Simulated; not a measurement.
# Where Se_O puts its levels in the gap of Al2O3 (R-3c)

Wanted: the transition levels of a substitutional impurity in Al2O3 (R-3c), from a cell of 80 host atoms with 1 O taken out and 1 Se put in.

Calculated with an electronic-structure code; place-levels on PBEsol runs: charge-transition levels and formation energies with image-charge correction and potential alignment at the atomic sites; PAW set soft_1.

The experiments to compare with:

For Al2O3, alpha (corundum) (high-purity reference sample), “Multi-petahertz electron interference in Cr:Al2O3 solid-state material” (2018, pmc:5906618) quotes earlier work: band gap (optical band gap of host from absorption) 8.7 eV [literature value quoted for a high-purity sample; optical absorption edge, temperature …].

This is a report of a sequence of runs, with most program output left out.

### 1. The structure

The cell holds 80 atoms: 32 Al, 47 O and 1 Se. Its edges and angles: a = 10.278 Å, b = 10.278 Å, c = 10.278 Å, α = 55.3°, β = 55.3°, γ = 55.3°. It derives from Al2O3 (space group R-3c). Nearest the centre at fractional (0.625, 0.278, 0.472): Se49 at 0.00 Å, Al2 at 1.86 Å, Al41 at 1.86 Å, Al53 at 1.97 Å, Al54 at 1.97 Å, O16 at 2.53 Å, O80 at 2.53 Å, O58 at 2.62 Å.

The host's dielectric constants go in as inputs: (3.29, 3.29, 3.26) for the electrons alone, (9.66, 9.66, 11.75) with the ions, from a response run on this crystal (DFPT, PBEsol) at that run's own cell.

The cell's shortest repeat is 9.5 Å.

### 2. The runs of each charge state

A transition level is the Fermi level at which two charge states cost the same, so each charge needs its own total energy, at its own relaxed structure.

Each atom starts 0.05 Å or so off its site in a random direction: a symmetric start keeps its symmetry, and would miss off-centre moves and Jahn–Teller distortions. Forces are taken at one point at (¼, ¼, ¼). The cell holds 1 electron more than the neutral one, with a uniform background that keeps it neutral on the whole. The electron count is odd, so at least one spin is unpaired; this run locks the moment at 1 μB.

The sampling was tested on the host first: at the k-points planned (1x1x1 shifted 0.25 0.25 0.25) its energy lies 0.004 eV an atom from the dense-mesh value, under the bound of 0.02 eV set for this test; that bounds the host's error, not the defect's.

One state's input; the others differ in charge, spin, start and seed, and in occupations where the table says so.

qm1_M1.relax/input.yaml

```yaml
crystal:
  lattice:
    - [4.77330533, 2.75586912, 8.67524507]
    - [-4.77330533, 2.75586912, 8.67524507]
    - [0.0, -5.51173823, 8.67524507]
  atoms:
    - { symbol: Al, position: [0.3239766, 0.3239766, 0.3239766] }
    - { symbol: Al, position: [0.4260234, 0.4260234, 0.4260234] }
[... 8 atom lines left out ...]
    - { symbol: Al, position: [0.3239766, 0.3239766, 0.8239766] }
[... 4 atom lines left out ...]
    - { symbol: O, position: [0.47208415, 0.125, 0.77791585] }
[... 1 atom line left out ...]
    - { symbol: O, position: [0.375, 0.22208415, 0.52791585] }
[... 1 atom line left out ...]
    - { symbol: O, position: [0.27791585, 0.47208415, 0.625] }
[... 5 atom lines left out ...]
    - { symbol: O, position: [0.47208415, 0.625, 0.27791585] }
[... 14 atom lines left out ...]
    - { symbol: Al, position: [0.8239766, 0.3239766, 0.3239766] }
[... 3 atom lines left out ...]
    - { symbol: O, position: [0.72208415, 0.02791585, 0.375] }
    - { symbol: O, position: [0.97208415, 0.125, 0.27791585] }
    - { symbol: O, position: [0.52791585, 0.375, 0.22208415] }
[... 1 atom line left out ...]
    - { symbol: Se, position: [0.625, 0.27791585, 0.47208415] }
    - { symbol: O, position: [0.77791585, 0.47208415, 0.125] }
[... 2 atom lines left out ...]
    - { symbol: Al, position: [0.5739766, 0.0739766, 0.5739766] }
    - { symbol: Al, position: [0.6760234, 0.1760234, 0.6760234] }
[... 2 atom lines left out ...]
    - { symbol: O, position: [0.52791585, 0.375, 0.72208415] }
    - { symbol: O, position: [0.875, 0.22208415, 0.52791585] }
[... 3 atom lines left out ...]
    - { symbol: Al, position: [0.9260234, 0.9260234, 0.4260234] }
[... 2 atom lines left out ...]
    - { symbol: O, position: [0.72208415, 0.52791585, 0.375] }
[... 7 atom lines left out ...]
    - { symbol: Al, position: [0.5739766, 0.5739766, 0.5739766] }
[... 6 atom lines left out ...]
    - { symbol: O, position: [0.77791585, 0.97208415, 0.625] }
  host:
    repeats: [2, 2, 2]
    atoms:
      - { symbol: Al, position: [0.6479532, 0.6479532, 0.6479532] }
      - { symbol: Al, position: [0.8520468, 0.8520468, 0.8520468] }
      # ... 8 more atoms of the perfect host
total_charge: -1
basis:
  ecutwfc: 420
  xc_grid: 2
hamiltonian:
  xc: pbesol
  pseudopotentials: { kind: paw, paw: { folder: soft_1 }, xc_functional: pbe }
kpoints:
  mp_grid: { grid: [1, 1, 1], shift: [0.25, 0.25, 0.25] }
magnetization:
  spin_polarized: true
  initial_magnetization: 1
  spin_locking: { lock_magnetization: hard }
scf:
  occupations: { method: fixed }
  max_iter: 60
output:
  forces: true
  charged_corrections:
    epsilon: [3.29, 3.29, 3.26]
    static_epsilon: [9.66, 9.66, 11.75]
    defect_position: [0.625, 0.277916, 0.472084]
relax:
  f_tol: 0.02
  max_steps: 80
  random_displacement: { amplitude: 0.05, seed: 6896 }
checkpoint:
  write: "../qm1_M1.relax.run"
  compress: false
  write_wavefunctions: true
  write_every: 100000
```

On the command line:

```bash
> dft run input.yaml --threads 4 --pin off --max-ram 7536MiB --backend cpu --events-out ev --progress --plain --runs-dir out
```

The relaxed structure is kept and the sampling changed to a 2×2×2 shifted mesh.

The run of this state that the levels use, under PBEsol:

qm1_M1.point/input.yaml

```yaml
crystal:
  checkpoint: "../qm1_M1.relax.run"
  host: checkpoint
total_charge: -1
basis:
  ecutwfc: 420
  xc_grid: 2
hamiltonian:
  xc: pbesol
  pseudopotentials: { kind: paw, paw: { folder: soft_1 }, xc_functional: pbe }
kpoints:
  mp_grid: { grid: [2, 2, 2], shift: [0.5, 0.5, 0.5] }
magnetization:
  spin_polarized: true
  initial_magnetization: 1
  spin_locking: { lock_magnetization: hard }
scf:
  occupations: { method: fermi_dirac, width: 0.01 }
  max_iter: 60
output:
  forces: true
  eigenvalues: true
  charged_corrections:
    epsilon: [3.29, 3.29, 3.26]
    static_epsilon: [9.66, 9.66, 11.75]
    defect_position: [0.625, 0.277916, 0.472084]
  eigenstates: { localisation: true }
  populations: true
  efg: {}
  band_densities: [{ bands: [v1, v1] }, { bands: [c1, c1] }]
  write_density: true
  write_potential: true
  volumetric_format: npy
checkpoint:
  read: "../qm1_M1.relax.run"
  write: "../qm1_M1.point.run"
  compress: false
  write_wavefunctions: false
  write_every: 100000
```

Relaxations under PBEsol at one point at (¼, ¼, ¼); times on 4 threads of Arm Neoverse V1, shared host:

| charge | moment (μB) | occupations | outcome | steps | largest displacement against the far atoms (Å) | time |
| --- | --- | --- | --- | --- | --- | --- |
| −1 | 1 | fixed | converged | 6 | 0.37 | 99 s |
| 0 | 0 | fixed | converged | 6 | 0.37 | 53 s |
| +1 | 1 | fixed | converged | 8 | 0.42 | 2.5 min |

Single points under PBEsol at a 2×2×2 shifted mesh; times on 4 threads of Arm Neoverse V1, shared host:

| charge | moment (μB) | occupations | outcome | time |
| --- | --- | --- | --- | --- |
| −1 | 1 | fermi-dirac | converged | 2.7 min |
| 0 | 0 | fermi-dirac | converged | 71 s |
| +1 | 1 | fermi-dirac | converged | 2.4 min |

Distances (Å) from Se49 to the nearest atoms after relaxation with PBEsol:

| charge | moment (μB) | 1. | 2. | 3. | 4. | 5. | 6. |
| --- | --- | --- | --- | --- | --- | --- | --- |
| −1 | 1 | Al 2.15 | Al 2.15 | Al 2.25 | Al 2.25 | O 2.73 | O 2.73 |
| 0 | 0 | Al 2.15 | Al 2.15 | Al 2.25 | Al 2.25 | O 2.73 | O 2.73 |
| +1 | 1 | Al 2.17 | Al 2.17 | Al 2.32 | Al 2.32 | O 2.68 | O 2.68 |

### 3. Levels against the band edges, PBEsol

A charged cell interacts with its images and the background, and its potential has another zero than the host's. place-levels removes the first by a point-charge model, screened by the static dielectric constant since the ions have relaxed around the charge, and the second by comparing potentials at atoms far from the defect.

The host is a run of the defect-free crystal in the same cutoffs, grids and k-points, so that basis and sampling errors cancel in part in the differences. The host is run in a cell of 10 atoms on a matching mesh. Its band edges are searched through the zone by a band path, so the gap is smaller than, or equal to, that on the mesh. Chemical potentials are energies per atom of O (O2 molecule) and Se (trigonal (grey) selenium), run with the same functional and cutoff.

levels.point.yaml

```yaml
host:
  run: host.point.run
states: [qm1_M1.point.run, q0.point.run, qp1_M1.point.run]
geometry_from:
  qm1_M1.point.run: qm1_M1.relax.run
  q0.point.run: q0.relax.run
  qp1_M1.point.run: qp1_M1.relax.run
  host.point.run: host.relax.run
chemical_potentials:
  O:
    energy: -558.291301
    dataset: <sha256 of the dataset>
  Se:
    energy: -5424.216155
    dataset: "<sha256 of the dataset>"
epsilon: [3.29, 3.29, 3.26]
static_epsilon: [9.66, 9.66, 11.75]
vertical:
  - { from: qm1_M1.point.run, to: qm1_M1.point_neutral.run }
  - { from: qp1_M1.point.run, to: qp1_M1.point_neutral.run }
```

On the command line:

```bash
> dft place-levels levels.point.yaml -- --threads 4 --pin off --max-ram 7536MiB
```

Wall time 0.43 s (4 threads of Arm Neoverse V1, shared host).

Levels between the charges placed, in eV above the valence top:

|  | gap (eV) | (+1/0) | (0/−1) |
| --- | --- | --- | --- |
| PBEsol | 6.04 | 1.45 | 6.06 |

Corrections by state:

| charge | moment (μB) | image terms and alignment (eV) | band filling (eV) | ε used | over the lowest of its charge, as the program ranks them, band filling apart (eV) |
| --- | --- | --- | --- | --- | --- |
| +1 | 1.0 | 0.492 | - | principal values (9.66, 9.66, 11.75) | 0.000 |
| 0 | 0.0 | 0.000 | - | - | 0.000 |
| −1 | 1.0 | -0.147 | -1.147 | principal values (9.66, 9.66, 11.75) | 0.000 |

The charged structures listed were also run neutral, and place-levels reads from each pair, by the potential or the spins, how wide the charge is by which they differ; that can be the carrier of either run.

| charge | rms radius (Å) | spread where it is widest against the cell (Å) | wide from (Å) | reading |
| --- | --- | --- | --- | --- |
| +1 | 1.6 | 0.96 | 1.36 | narrow |
| −1 | 6.3 | 3.81 | 1.36 | wide |

The neutral runs of these pairs need not share the spin of the lowest neutral state, and very wide values only mean spread over the cell.

From the program's caveats on the states, each cut to its opening words:

- charge −1 (1 μB): it parts from the run at its places by a charge that spreads by about 3.8 Å along one vector (1.4 Å or more is wide), by its potential at epsilon [3.29, 3.29, [...]
- charge −1 (1 μB): a band-filling correction moves a carrier to the host's band edge, which changes its energy by -1.147 eV
- charge −1 (1 μB): its displacements don't fall off away from the defect: farther atoms stand 0.016 Å off the host's places
- charge −1 (1 μB): its moments are held at its close (magnetization.spin_locking), by a field of 0.426 eV a Bohr magneton, and its energy and levels are of the state that this [...]

The host's formation energy from the elements is -3.093 eV per atom; it sets how far the chemical potentials can move.

Limit set by the element alone; other compounds of these elements are not counted. Chemical potentials from the elements' reference states: Al 0.00 eV, O -5.15 eV, Se 0.00 eV. Formation energies (Al-rich), with the Fermi level at the valence top and at the conduction bottom (gap 6.04 eV):

| charge | at valence top (eV) | at conduction bottom (eV) | correction included (eV) |
| --- | --- | --- | --- |
| +1 | 2.43 | 8.47 | 0.49 |
| 0 | 3.88 | 3.88 | 0.00 |
| −1 | 9.94 | 3.90 | -1.29 |

```json
{"Fermi level (eV)": "0.00", "lowest formation energy (eV)": "2.43"}
{"Fermi level (eV)": "0.55", "lowest formation energy (eV)": "2.98"}
{"Fermi level (eV)": "1.10", "lowest formation energy (eV)": "3.52"}
{"Fermi level (eV)": "1.65", "lowest formation energy (eV)": "3.88"}
{"Fermi level (eV)": "2.19", "lowest formation energy (eV)": "3.88"}
{"Fermi level (eV)": "2.74", "lowest formation energy (eV)": "3.88"}
{"Fermi level (eV)": "3.30", "lowest formation energy (eV)": "3.88"}
{"Fermi level (eV)": "3.84", "lowest formation energy (eV)": "3.88"}
{"Fermi level (eV)": "4.39", "lowest formation energy (eV)": "3.88"}
{"Fermi level (eV)": "4.94", "lowest formation energy (eV)": "3.88"}
{"Fermi level (eV)": "5.49", "lowest formation energy (eV)": "3.88"}
{"Fermi level (eV)": "6.04", "lowest formation energy (eV)": "3.88"}
```

Limit set by the element alone; other compounds of these elements are not counted. Chemical potentials from the elements' reference states: O 0.00 eV, Al -7.73 eV, Se 0.00 eV. Formation energies (O-rich), with the Fermi level at the valence top and at the conduction bottom (gap 6.04 eV):

| charge | at valence top (eV) | at conduction bottom (eV) | correction included (eV) |
| --- | --- | --- | --- |
| +1 | 7.58 | 13.62 | 0.49 |
| 0 | 9.03 | 9.03 | 0.00 |
| −1 | 15.09 | 9.05 | -1.29 |

```tsv
Fermi level (eV)	lowest formation energy (eV)
0.00	7.58
0.55	8.13
1.10	8.68
1.65	9.03
2.19	9.03
2.74	9.03
3.30	9.03
3.84	9.03
4.39	9.03
4.94	9.03
5.49	9.03
6.04	9.03
```

### 4. Effect of the sampling

The relaxations' own energies give the levels at their sampling, for comparison.

levels.relax_mesh.yaml

```yaml
host:
  run: host.relax.run
states: [qm1_M1.relax.run, q0.relax.run, qp1_M1.relax.run]
chemical_potentials:
  O:
    energy: -558.291301
    dataset: <sha256 of the dataset>
  Se:
    energy: -5424.216155
    dataset: "<sha256 of the dataset>"
```

On the command line:

```bash
> dft place-levels levels.relax_mesh.yaml -- --threads 4 --pin off --max-ram 7536MiB
```

Wall time 0.14 s (4 threads).

Levels between neighbouring charges, in eV above the valence top:

|  | gap (eV) | (+1/0) | (0/−1) |
| --- | --- | --- | --- |
| one point at (¼, ¼, ¼) | 6.04 | 1.45 | 6.06 |
| a 2×2×2 shifted mesh | 6.04 | 1.45 | 6.06 |

Going from one point at (¼, ¼, ¼) to a 2×2×2 shifted mesh moves the levels that carry no band-filling term by up to 0.01 eV and formation energies against the elements by up to 0.02 eV; band-filling terms, which differ between samplings, are in these energies.

### 5. What came out

| Item | Value |
| --- | --- |
| gap of the host | 6.04 eV (PBEsol) |
| level (plus 1/0) | 1.45 eV above the valence top |
| level (0/minus 1) | 6.06 eV above the valence top, past the conduction bottom (7.21 eV above the valence top without the band-filling term) |
| lowest of the charges placed, just above the valence top (0.02 eV) | +1 |
| lowest of the charges placed, just below the conduction bottom (0.02 eV) | 0 |
| lowest formation energy at mid-gap of the charges run, Al-rich | 3.88 eV |
| lowest formation energy at mid-gap of the charges run, O-rich | 9.03 eV |

What this shows: Of the charges placed (−1, 0 and +1), the lowest changes at 1.45 eV (+1/0) above the valence top, in a gap of 6.04 eV. Charges above +1 were not placed, so these runs say nothing of levels that involve them. States placed: +1 at 1 μB; 0 at 0 μB; −1 at 1 μB. Other spin states or structures, where not listed, weren't placed. The program finds carriers beyond a band edge of the host and adds a band-filling term at charge −1 (-1.15 eV); steps to such a charge show no bound level, and a defect level inside a band would be read the same way. Se is taken at its element; compounds, which aren't counted here, bound the chemical potentials and would shift these formation energies. Going from one point at (¼, ¼, ¼) to a 2×2×2 shifted mesh moves the levels that carry no band-filling term by up to 0.01 eV and formation energies against the elements by up to 0.02 eV; band-filling terms, which differ between samplings, are in these energies. What this leaves open: PBEsol makes the gap too small and tends to spread out bound carriers; where a gas molecule sets a chemical potential or the host's formation energy, its binding is uncorrected.

Comparison with the measured values:

```
                                                                                                 quantity  measured           PBEsol
band gap (least gap of the host; the measured gap is an optical one, which needn't be the least gap) (eV)       8.7  6.04 (-2.66 eV)
```

Measured values from pmc:5906618 (2018).

Verdict: The band gap is off by -2.66 eV: a clear miss. Local and semilocal functionals usually give gaps below the measured ones. An optical gap can lie under the band gap by the exciton's binding. Zero-point and thermal motion shift the measured gap.

[Logs are printed without paths, hosts, clocks, repeated set-up lines and the standing remarks that a program may print on its own settings, such as how far it seeks lower states.]

[Hosts, paths, dates, database ids (printed as entryN), source tags and the programs' standing remarks are cut or masked in the printed files.]

[Where a table of states has a column of steps, it counts the stored structures, which are thinned; the runs took as many ionic steps or more.]

[A defect's name tells the site on which it was built; relaxed atoms can leave that site.]

[For some hosts the program warned that the k-mesh of the response run may be too coarse for force constants and the static dielectric constant; such warnings are not shown here.]
